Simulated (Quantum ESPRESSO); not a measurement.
## SiC (Moissanite 3C): heat capacity C_V against temperature, fitted and tested on a withheld row

System: SiC (Moissanite 3C), 1 Si and 1 C in the cell, space group F-43m. Cell as run: a = 3.059, b = 3.059, c = 3.059 Å, angles 60.0, 60.0, 60.0°, 2 atoms. From the study “SiC (Moissanite 3C): phonons by linear response”.

Method: DFT LDA, scalar-relativistic, plane waves, PseudoDojo norm-conserving pseudopotentials (Quantum ESPRESSO 7.5). Settings shared by all rows: cutoff 82 Ry, 12×12×12 k-mesh, fixed occupations, 4×4×4 q-mesh, acoustic sum rule “simple”, DOS mesh 18×18×18. These are harmonic frequencies at zero temperature: anharmonic shifts and linewidths and thermal expansion are left out.

Harmonic thermodynamic functions per atom, summed over the density of states scaled to three modes an atom; melting is ignored.

Computed values, one withheld:

```tsv
temperature (K)	heat capacity C_V (J/mol-atom/K)
0	0.00
50	0.24
100	2.18
200	8.17
300	13.41
400	16.98
500	19.26
600	20.74
700	21.73
800	22.42
900	?
1000	23.28
```

**Question.** Fit the rows given and predict the heat capacity C_V at temperature = 900 K.

**Law.** At high temperature the harmonic heat capacity approaches 3R as C_V = 3R (1 − Θ²/20T²), a straight line in 1/T², with Θ the second-moment Debye temperature. Only rows above 0.85 × 3R are used. In symbols, C_V = c0 + c1 (10⁴/T²), with heat capacity C_V in J/mol-atom/K.

**Fit.** Least squares on 3 rows: the means are 0.0153443 for 10⁴/T² and 22.4767 for the value; the sums about the means are Sxx = 5.4281e-5 and Sxy = -0.00809006. So c1 = Sxy/Sxx = -149.039 and c0 = 22.4767 − c1 × 0.0153443 = 24.7636.

```tsv
temperature (K)	10⁴/T²	computed	fit	computed − fit
700	0.020408	21.73	21.722	0.008
800	0.015625	22.42	22.435	-0.015
1000	0.01	23.28	23.273	0.007
```

The intercept, 24.76, stands against 3R = 24.94 J/(mol K). From the slope, Θ = √(−20 × 10⁴ c1 / c0) = 1100 K. The 1/T⁴ term that the line leaves out flattens the slope, so this Θ is somewhat low.

**Prediction.** At temperature = 900 K, 10⁴/T² = 0.012346, so the law predicts 22.924 J/mol-atom/K. The computed value is 22.91 J/mol-atom/K, 0.014 below the prediction (0.1 % of it). The row lies between fitted rows, so this is an interpolation.

Wall times in the study that this comes from, which may hold more runs than are used here (LDA, SiC, 2 atoms, k-mesh 12×12×12, cutoff 82 Ry), on shared hosts:

| program | run | q-mesh | hardware | wall time |
| --- | --- | --- | --- | --- |
| Quantum ESPRESSO's pw.x | SCF | – | 4 MPI ranks of AMD EPYC 7R43 (Zen 3) | 7.8 s |
| Quantum ESPRESSO's ph.x | phonons by linear response | 4×4×4 | 4 MPI ranks of AMD EPYC 7R43 (Zen 3) | 30 min |
| Quantum ESPRESSO's matdyn.x | phonon density of states | 4×4×4 | 1 thread of AMD EPYC 7R43 (Zen 3) | 16 s |

Each time is that of one step. Some steps read the files of earlier runs, which need not all be listed here.

[Host names and launcher messages were left out of these logs when they were recorded.]

[Logs are printed without paths, hosts, clocks, repeated set-up lines and the standing remarks that a program may print on its own settings, such as how far it seeks lower states.]

[Hosts, paths, dates, database ids (printed as entryN), source tags and the programs' standing remarks are cut or masked in the printed files.]
